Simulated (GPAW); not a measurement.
# Bands by layer and vacuum level of monolayer TiSeS, part 4 of 4

Aim: the bands that angle-resolved photoemission would see on monolayer TiSeS, and the vacuum level.

GPAW 26.7.0; DFT, PBEsol, PAW datasets of GPAW, plane waves, scalar-relativistic.

So far. Step 4 (Bands by layer): The largest force component on a free atom is 0.002 eV/Å, so the atoms are at rest for these settings too.

**5. Without the dipole correction**

Leaving out the dipole correction shows the spurious field between unlike faces.

Input file run.py:

```python
import json
import numpy as np
from ase import Atoms
from ase.parallel import paropen
from gpaw import GPAW, PW, FermiDirac, Mixer, MixerDif, setup_paths

setup_paths.insert(0, '.')
atoms = Atoms(['Se', 'Ti', 'S'],
              cell=[[3.401312, -0.0, 0.0], [-1.700656, 2.945622, 0.0], [0.0, 0.0, 17.920309]],
              scaled_positions=[[0.666668, 0.333336, 0.583449], [0.333332, 0.666665, 0.492471], [-0.0, -1e-06, 0.416868]],
              pbc=(True, True, True))
params = dict(mode=PW(420),
              xc='PBEsol',
              kpts={'size': (12, 12, 1), 'gamma': True},
              occupations=FermiDirac(0.05),
              nbands=-8,
              maxiter=200,
              txt='gs.txt',
              mixer=Mixer(0.05, 8, 80))
atoms.calc = calc = GPAW(**params)
atoms.get_potential_energy()
ef = calc.get_fermi_level()
nk, ns = len(calc.get_ibz_k_points()), calc.get_number_of_spins()
out = dict(free=atoms.get_potential_energy(force_consistent=True), ef=ef, nel=calc.get_number_of_electrons(), cell=atoms.cell[:], frac=atoms.get_scaled_positions(wrap=False),
           eig=[[calc.get_eigenvalues(k, s) for k in range(nk)] for s in range(ns)], forces=atoms.get_forces(apply_constraint=False))
out['v'] = calc.get_electrostatic_potential().mean(axis=(0, 1))
dos = calc.dos(shift_fermi_level=False)
e = ef + np.arange(-30, 12, 0.05)
out['e'], out['dos'] = e - ef, dos.raw_dos(e, width=0.15)
with paropen('out.json', 'w') as f:
    json.dump(out, f, default=lambda a: a.tolist())
```

Command:

```bash
$ gpaw-setup -f PBEsol Se > setup.log
$ gpaw-setup -f PBEsol Ti > setup.log
$ gpaw-setup -f PBEsol S > setup.log
$ OMP_NUM_THREADS=1 mpirun -n 4 gpaw python run.py > run.log
```

Numbers of over 12 decimals in the logs are rounded to 6 here.

Output:

```text
__  _  _
 | _ |_)|_||  |
 |__||  | ||/\| - 26.7.0

units:  Angstrom and eV
cores:  4
OpenMP: True

Versions:

Paths:

Git-hashes:

OMP_NUM_THREADS: 1

Environment variables:
  GPAW_CPUPY:          False
  GPAW_DEBUG:          False
  GPAW_MPI_BACKEND:    cgpaw
  GPAW_MPI_OPTIONS:    None
  GPAW_NO_C_EXTENSION: False
  GPAW_NO_GPU_MPI:     False
  GPAW_TRACE:          False
  GPAW_USE_GPUS:       False

Input parameters:
  mode=PW(ecut=420.0),
  kpts=MonkhorstPack(size=(12, 12, 1), gamma=True),
  maxiter=200,
  mixer=Pulay(name='pulay', nmaxold=8, beta=0.05, weight=80, sigma=0.015, g_ss=None),
  nbands=-8,
  occupations=Occupations(name='fermi-dirac', width=0.05, fixmagmom=False),
  xc=XC(name='PBEsol')

Diagonalizing LCAO Hamiltonian
Converting LCAO to pw mode

            Se
         Ti

       S

Atoms  # Å, Bohr magnetons
|   | symbol |         x |         y |         z |    initial magnetic moments |
|---|--------|-----------|-----------|-----------|-----------------------------|
| 0 |     Se |  1.700656 |  0.981882 | 10.455586 | ( 0.0000,  0.0000,  0.0000) |
| 1 |     Ti | -0.000002 |  1.963743 |  8.825232 | ( 0.0000,  0.0000,  0.0000) |
| 2 |      S |  0.000002 | -0.000003 |  7.470403 | ( 0.0000,  0.0000,  0.0000) |

Unit cell  # Å
| periodic |         x |         y |         z |   lengths |     angles |
|----------|-----------|-----------|-----------|-----------|------------|
|      yes |  3.401312 | -0.000000 |  0.000000 |  3.401312 |  90.000000 |
|      yes | -1.700656 |  2.945622 |  0.000000 |  3.401311 |  90.000000 |
|      yes |  0.000000 |  0.000000 | 17.920309 | 17.920309 | 120.000005 |

Number of symmetries: 1
Symmetry operations  # r_c * U_cc + t_c -> r_c
|   | kind |            matrix            |
|---|------|------------------------------|
| 0 |  E   |  1, 0, 0,  0, 1, 0,  0, 0, 1 |

BZ-sampling:
  Number of BZ points: 144
  Number of IBZ points: 74

  Monkhorst-Pack size: [12, 12, 1]
  Monkhorst-Pack shift: [0.041667, 0.041667, 0.0]

K-points  # in reciprocal-cell coordinates
|     |                                coordinates |     weight |
|-----|--------------------------------------------|------------|
|   0 | ( -0.00000000,  -0.00000000,   0.00000000) | 0.00694444 |
|   1 | ( -0.00000000,   0.08333333,   0.00000000) | 0.01388889 |
|   2 | ( -0.00000000,   0.16666667,   0.00000000) | 0.01388889 |
|   3 | ( -0.00000000,   0.25000000,   0.00000000) | 0.01388889 |
|   4 | ( -0.00000000,   0.33333333,   0.00000000) | 0.01388889 |
|   5 | ( -0.00000000,   0.41666667,   0.00000000) | 0.01388889 |
|   6 | ( -0.00000000,   0.50000000,   0.00000000) | 0.00694444 |
|   7 | (  0.08333333,  -0.41666667,   0.00000000) | 0.01388889 |
|   8 | (  0.08333333,  -0.33333333,   0.00000000) | 0.01388889 |
|   9 | (  0.08333333,  -0.25000000,   0.00000000) | 0.01388889 |
| ... |                                            |            |
|  73 | (  0.50000000,   0.50000000,   0.00000000) | 0.00694444 |

Plane wave coefficients: 3535
Cutoff: 420.0 eV

Spin-components: 1 (collinear spins)
Bands:           20
Projectors:      16
Spin-degeneracy: 2
Datatype:        complex128

  Storage: CPU
  Wave functions: 83_235_200 bytes (20_808_800 per core)
  Projectors: 116_529_280 bytes (29_132_320 per core)

Parallelization:
  kpt:    4
  domain: 1
  band:   1

Density:
  Valence electrons: 24.0
  Components: 1
  Grid points: [18 18 90]
  Charge: 0.0  # |e|

Potential:
  Grid points: [18 18 90]

species:
  Se:
    name:    Selenium
    Z:       34.0
    valence: 6
    core:    28
    charge:  0.0  # [|e|]
    compensation charges:
      type: gauss
      rc: 0.27  # [Å]
      lmax: 2
    cutoffs:
      filter: 1.77  # [Å]
      core: 2.67  # [Å]
    projectors
    | kind |    occ | energy [eV] | rcut [Å] |
    |------|--------|-------------|----------|
    |   4s |  2.000 |     -17.281 |    0.847 |
    |   4p |  4.000 |      -6.511 |    1.005 |
    |    s |        |       9.930 |    0.847 |
    |    p |        |      20.700 |    1.005 |
    |    d |        |       0.000 |    0.847 |

    Using partial waves for Se as LCAO basis

  Ti:
    name:    Titanium
    Z:       22.0
    valence: 12
    core:    10
    charge:  0.0  # [|e|]
    compensation charges:
      type: gauss
      rc: 0.38  # [Å]
      lmax: 2
    cutoffs:
      filter: 2.23  # [Å]
      core: 1.02  # [Å]
    projectors
    | kind |    occ | energy [eV] | rcut [Å] |
    |------|--------|-------------|----------|
    |   3s |  2.000 |     -62.441 |    1.270 |
    |   4s |  2.000 |      -4.477 |    1.270 |
    |   3p |  6.000 |     -38.776 |    1.058 |
    |   4p |  0.000 |      -1.449 |    1.058 |
    |   3d |  2.000 |      -4.275 |    1.058 |
    |    d |        |      22.937 |    1.058 |

    Using partial waves for Ti as LCAO basis

  S:
    name:    Sulfur
    Z:       16.0
    valence: 6
    core:    10
    charge:  0.0  # [|e|]
    compensation charges:
      type: gauss
      rc: 0.24  # [Å]
      lmax: 2
    cutoffs:
      filter: 1.77  # [Å]
      core: 1.66  # [Å]
    projectors
    | kind |    occ | energy [eV] | rcut [Å] |
    |------|--------|-------------|----------|
    |   3s |  2.000 |     -17.192 |    0.974 |
    |   3p |  4.000 |      -6.978 |    0.979 |
    |    s |        |      10.020 |    0.974 |
    |    p |        |      20.234 |    0.979 |
    |    d |        |       0.000 |    0.900 |

    Using partial waves for S as LCAO basis

Reference energy: -100096.278583  # eV

eigensolver:
  PPCG
  Converge bands: occupied
  niter=2

density mixing:
  Pulay-Mixer
  Linear mixing parameters: 0.05
  Old densities: 8
  Fourier metric: weight=80, sigma=0.015

occupation numbers:
  Fermi-Dirac:
    width: 0.0500  # eV

poisson solver:
  ecut: 3360.0  # eV

xc functional:
  name: PBEsol with 2 nearest neighbor stencil

Initialization done in: 1.466 s

convergence criteria:
- Maximum [total energy] change in last 3 cyles: 0.0005 eV / valence electron
- Maximum integral of absolute [dens]ity change: 0.0001 electrons / valence electron
- Maximum integral of absolute [eigenst]ate change: 4e-08 eV^2 / valence electron
maximum number of iterations: 200

SCF iterations
|iter     |     time |      energy | eigst |  dens |
|---------|----------|-------------|-------|-------|
|iter:   1|       0s |  -19.559238 | +0.10 |       |
|iter:   2|       2s |  -19.417834 | -1.82 | -1.11 |
|iter:   3|       5s |  -19.081498 | -1.78 | -1.17 |
|iter:   4|       7s |  -19.024616 | -2.31 | -1.39 |
|iter:   5|      10s |  -18.991542 | -2.12 | -1.48 |
|iter:   6|      13s |  -18.988303 | -3.32 | -1.67 |
|iter:   7|      15s |  -19.041214 | -2.39 | -1.77 |
|iter:   8|      18s |  -18.987967 | -2.57 | -1.70 |
|iter:   9|      20s |  -18.987745 | -3.74 | -2.62 |
|iter:  10|      23s |  -18.987794c| -4.11 | -2.71 |
|iter:  11|      25s |  -18.987659c| -4.61 | -2.80 |
|iter:  12|      28s |  -18.987653c| -5.25 | -3.31 |
|iter:  13|      30s |  -18.987634c| -5.65 | -3.39 |
|iter:  14|      33s |  -18.987634c| -6.39 | -4.02c|
|iter:  15|      36s |  -18.987635c| -6.56 | -4.04c|
|iter:  16|      38s |  -18.987635c| -7.17 | -4.65c|
|iter:  17|      41s |  -18.987635c| -7.43c| -4.88c|

Converged in 17 steps
SCF loop duration: 43.161 s (2.539 s/step)
Energy contributions relative to reference atoms: (reference = -100096.278583)

Energy contributions:
  Kinetic:          22.557522
  Coulomb:         -24.088338
  Zero:              0.045405
  External:          0.000000
  Xc:              -17.498197
  Entropy:          -0.008055
  Spinorbit:         0.000000
  ----------------------------
  Free energy:     -18.991662
  Extrapolated:    -18.987635

dipole moment: (-16.422419, 9.481490, 0.005667)  # |e|*Ang

Fermi level: -1.551
Eigenvalues  # (at kpt = [-0.000, -0.000, 0.000])
| band index |      eig [eV] | occ [0-2] |
|------------|---------------|-----------|
|          0 |       -58.808 |     2.000 |
|        ... |               |           |
|          2 |       -35.128 |     2.000 |
|          3 |       -35.128 |     2.000 |
|          4 |       -15.381 |     2.000 |
|          5 |       -14.284 |     2.000 |
|          6 |        -6.349 |     2.000 |
|          7 |        -4.143 |     2.000 |
|          8 |        -4.143 |     2.000 |
|          9 |        -3.219 |     2.000 |
|         10 |        -1.040 |     0.000 |
|         11 |        -1.040 |     0.000 |
|         12 |        -0.994 |     0.000 |
|         13 |        -0.994 |     0.000 |
|         14 |        -0.546 |     0.000 |
|         15 |         2.223 |     0.000 |
|         16 |         2.223 |     0.000 |
|         17 |         3.301 |     0.000 |
|        ... |               |           |
|         19 |         4.289 |     0.000 |

No gap
No difference between direct/indirect transitions

Forces  # eV/Ang
|        x |        y |        z |
|----------|----------|----------|
|  0.00000 | -0.00000 |  0.00001 |  # Se   0
|  0.00001 | -0.00000 |  0.00082 |  # Ti   1
| -0.00001 |  0.00000 | -0.00007 |  # S    2

Force computation time: 0.141  # s
```

It took 47 s on 4 MPI ranks of Arm Neoverse V1, shared host; 3.1 min of CPU time.

The run finished; it serves as a test, and its numbers are not taken as the result.

**6. Outcome**

```json
{
 "work function": "5.44 eV (other face 5.51 eV)"
}
```

**Reading.** The Fermi level of monolayer TiSeS lies 5.44 eV (other face 5.51 eV) below the vacuum. The run has no spin polarisation and ends without a clear gap; magnetic or distorted states weren't searched for. The structure comes from a computed Materials Project entry, not from a measurement. Small or evenly spaced maxima in the DOS and spectra can be ripples of the k-mesh.

[Logs are printed without paths, hosts, clocks, repeated set-up lines and the standing remarks that a program may print on its own settings, such as how far it seeks lower states.]

[Hosts, paths, dates, database ids (printed as entryN), source tags and the programs' standing remarks are cut or masked in the printed files.]

[Maps of the electrostatic potential energy from the unnamed code leave out the sawtooth potential of an applied field or a dipole correction, so their vacuum need not be flat; work functions include it.]
